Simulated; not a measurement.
# TlSbTe2: unfolded bands, part 2 of 2

How much of the parent's band structure survives the superstructure in TlSbTe2? Spin–orbit coupling is left out of the bands unless a step names it.

DFT, LDA, plane-wave PAW, default files, scalar-relativistic.

So far: The structure; Unfolding onto the small cell.

### 2. Unfolding onto the small cell (continued)

Maxima picked by a test of local sharpness, so broad peaks and shoulders can be missing; peaks within 0.45 eV of a curve's cut are left out. Valence peaks, by row:

| photon energy (eV) | binding energy (eV) | height (% of the maximum within 13 eV) | main shell | its share (%) |
| --- | --- | --- | --- | --- |
| 21.2 | 9.35 | 10.01 | Te 5p | 89.25 |
| 21.2 | 8.75 | 8.496 | Te 5p | 84.9 |
| 21.2 | 6.25 | 63.39 | Te 5p | 74.07 |
| 21.2 | 3.6 | 85.42 | Te 5p | 65.88 |
| 21.2 | 3.35 | 86.64 | Te 5p | 65.78 |
| 21.2 | 2.6 | 77.56 | Te 5p | 75.56 |
| 21.2 | 1.85 | 100 | Te 5p | 88.14 |
| 21.2 | 1 | 94.91 | Te 5p | 91.33 |
| 40.8 | 11.2 | 100 | Tl 5d | 99.82 |
| 400 | 11.2 | 100 | Tl 5d | 92.94 |
| 400 | 10.7 | 18.92 | Te 5s | 53.42 |
| 400 | 9.35 | 9.085 | Sb 5s | 65.96 |
| 400 | 8.75 | 6.648 | Sb 5s | 57.52 |
| 400 | 6.25 | 12.55 | Tl 6s | 51.21 |
| 400 | 3.35 | 8.35 | Te 5p | 59.11 |
| 400 | 1.85 | 9.341 | Te 5p | 81.71 |
| 400 | 0.95 | 10.01 | Te 5p | 74.81 |
| 1487 | 11.2 | 100 | Tl 5d | 98.31 |
| 5950 | 11.2 | 100 | Tl 5d | 97.14 |
| 5950 | 6.25 | 6.619 | Tl 6s | 68.03 |

Sums over each group's atoms; left-over states aren't shared out by site. Site centres, by row:

| group | element | shell | occupied states | centre of occupied part (eV) | centre up to the window's top (eV) |
| --- | --- | --- | --- | --- | --- |
| Tl1 | Tl | 6s | 1.857 | -5.361 | -4.882 |
| Tl1 | Tl | 6p | 1.312 | -4.668 | 1.472 |
| Tl1 | Tl | 5d | 9.989 | -11.19 | -11.18 |
| Te2 | Te | 5s | 3.62 | -10.56 | -9.441 |
| Te2 | Te | 5p | 8.419 | -2.986 | -1.346 |
| Sb4 | Sb | 5s | 1.948 | -8.543 | -8.292 |
| Sb4 | Sb | 5p | 2.737 | -4.176 | -0.8981 |
| Sb4 | Sb | 4d | 9.999 | -29.59 | -29.59 |

Recipe: projected DOS times atomic cross section and asymmetry factor (linear light, 0° from the polarisation), occupied states only, Fermi edge at 77 K, a Lorentzian width of 0.1 eV growing by 0 eV per eV of binding energy, and a resolution of 0.15 eV. Curves are cut 10 eV under the photon energy, above any shell that the free atom's threshold puts out of reach, or at the lower edge of the window: 10.2 eV at 21.2 eV, 28.6 eV at 40.8 eV, 30 eV at 400 eV, 30 eV at 1486.7 eV and 30 eV at 5950 eV. Matrix elements of the solid and inelastic losses aren't modelled, nor non-dipole terms, which matter above 3 keV.

Share of each shell in the spectrum's area (%), by photon energy:

| shell | 21.2 eV | 40.8 eV | 400 eV | 1486.7 eV | 5950 eV |
| --- | --- | --- | --- | --- | --- |
| Tl 6s | 1.6 | 0.0 | 0.9 | 1.1 | 3.4 |
| Tl 6p | 4.2 | 0.6 | 0.2 | 0.3 | 0.9 |
| Tl 5d | 0.0 | 92.7 | 9.1 | 36.5 | 49.2 |
| Te 5s | 0.1 | 0.8 | 5.1 | 4.5 | 10.6 |
| Te 5p | 77.7 | 4.4 | 6.4 | 7.0 | 10.4 |
| Sb 5s | 0.0 | 0.4 | 2.4 | 2.1 | 4.9 |
| Sb 5p | 16.4 | 1.1 | 1.7 | 1.8 | 2.6 |
| Sb 4d | 0.0 | 0.0 | 74.2 | 46.7 | 17.9 |

Cross sections used, in Mb an electron:

| shell | 21.2 eV | 40.8 eV | 400 eV | 1486.7 eV | 5950 eV |
| --- | --- | --- | --- | --- | --- |
| Tl 6s | 0.21 | 0.022 | 0.0028 | 4.1e-4 | 3.9e-5 |
| Tl 6p | 0.60 | 0.11 | 0.0011 | 1.9e-4 | 1.6e-5 |
| Tl 5d | - | 4.7 | 0.013 | 0.0032 | 1.3e-4 |
| Te 5s | 0.034 | 0.053 | 0.0072 | 8.4e-4 | 6.2e-5 |
| Te 5p | 1.4 | 0.15 | 0.0048 | 6.2e-4 | 3.1e-5 |
| Sb 5s | 0.016 | 0.051 | 0.0063 | 7.3e-4 | 5.3e-5 |
| Sb 5p | 0.97 | 0.11 | 0.0039 | 5.0e-4 | 2.4e-5 |
| Sb 4d | - | - | 0.059 | 0.0043 | 6.1e-5 |

States with weight above 0.08 nearest the zero at Γ of the zone, within the window kept, -6.4 to 5.4 eV (levels that the program groups as degenerate share a row):

| E (eV) | weight, total |
| --- | --- |
| -5.27 | 0.80 |
| -2.30 | 0.90 |
| -2.13 | 1.61 |
| -1.31 | 0.14 |
| 0.00 | 0.19 |
| 0.02 | 0.17 |
| 0.61 | 0.82 |
| 4.02 | 0.79 |
| 4.29 | 1.45 |
| 5.02 | 0.91 |

States with weight above 0.08 nearest the zero at X of the zone, within the window kept, -6.4 to 5.4 eV (levels that the program groups as degenerate share a row):

| E (eV) | weight, total |
| --- | --- |
| -3.66 | 0.89 |
| -3.53 | 0.86 |
| -1.58 | 0.10 |
| -0.43 | 0.11 |
| 0.08 | 0.11 |
| 0.48 | 0.15 |
| 0.89 | 0.24 |
| 2.92 | 0.90 |
| 4.81 | 0.82 |
| 4.96 | 0.82 |

States with weight above 0.08 nearest the zero at U of the zone, within the window kept, -6.4 to 5.4 eV (levels that the program groups as degenerate share a row):

| E (eV) | weight, total |
| --- | --- |
| -3.33 | 0.72 |
| -2.75 | 0.78 |
| -2.16 | 0.20 |
| -1.83 | 0.26 |
| -1.44 | 0.10 |
| 0.93 | 0.11 |
| 1.69 | 0.25 |
| 1.93 | 0.33 |
| 3.44 | 0.75 |
| 3.83 | 0.71 |

States with weight above 0.08 nearest the zero at K of the zone, within the window kept, -6.4 to 5.4 eV (levels that the program groups as degenerate share a row):

| E (eV) | weight, total |
| --- | --- |
| -4.80 | 0.90 |
| -3.89 | 0.26 |
| -3.58 | 0.35 |
| -2.67 | 0.67 |
| -2.13 | 0.72 |
| 0.52 | 0.13 |
| 2.38 | 0.71 |
| 2.67 | 0.62 |
| 3.36 | 0.52 |
| 3.68 | 0.35 |

The DOS rests on a finite mesh, so a small value at the Fermi level is uncertain. At the Fermi level the DOS is 0.00 states/eV a cell, a small value.

### 3. Summary of results

| Item | Value |
| --- | --- |
| least gap of the main run, on its meshes and path | under 0.05 eV or none |
| weight of the stored levels near the edges (6 eV each way at most) held by levels of under half a state | 19 %, in 6.0 levels a point |
| strongest listed peak within 13 eV of the zero, at 1486.7 eV | 11.2 eV binding, mostly Tl 5d |
| strongest listed peak within 13 eV of the zero, at 21.2 eV | 1.9 eV binding, mostly Te 5p |
| Tl 5d centre of the filled part | -11.19 eV (10.0 states an atom) |

In words: In TlSbTe2, 46 % of the unfolded weight of the stored levels near the edges (6 eV each way at most) lies in levels of weight 0.8 or more, which follow one band of the small cell, and 19 % in levels under 0.5; close or degenerate levels can share a band's weight without a visible splitting, and the cell has no clear gap on its mesh. At 21.2 eV the valence spectrum has its highest listed peaks within 9.75 eV at 1.0 eV (Te 5p), 1.9 eV (Te 5p), 2.6 eV (Te 5p), 3.4 eV (Te 5p) and 3.6 eV (Te 5p). At 1486.7 eV the valence spectrum has its highest listed peak within 13 eV at 11.2 eV (Tl 5d). The shell named is the one with most of the intensity, cross sections included, not always the one with most states there. Semilocal functionals put filled localised shells such as Tl 5d too near the top of the filled states. Spin–orbit coupling is left out, which matters for the heavy atoms here. The small cell is a construct: the lattice that results if the sites told apart by the superstructure are taken as alike. No such crystal need exist. Point labels of the unfolded spectra are those of the small cell's ideal zone; band tables of other cells use their own zones, and a strained cell shifts the points a little. In an ordered cell, fractional weights come from the new period, which folds the small cell's bands onto each other and mixes them.

Measured cost: 16 s on 4 threads of Arm Neoverse V1, shared host (SCF, states at listed k-points, bands and DOS, LDA, TlSbTe2, 4 atoms, k-mesh 6×6×6, cutoff 420 eV, dense mesh 10×10×10).

[Hosts, paths, dates, database ids (printed as entryN), source tags and the programs' standing remarks are cut or masked in the printed files.]

[Maps of the electrostatic potential energy from the program leave out the sawtooth potential of an applied field or a dipole correction, so their vacuum need not be flat; work functions include it.]
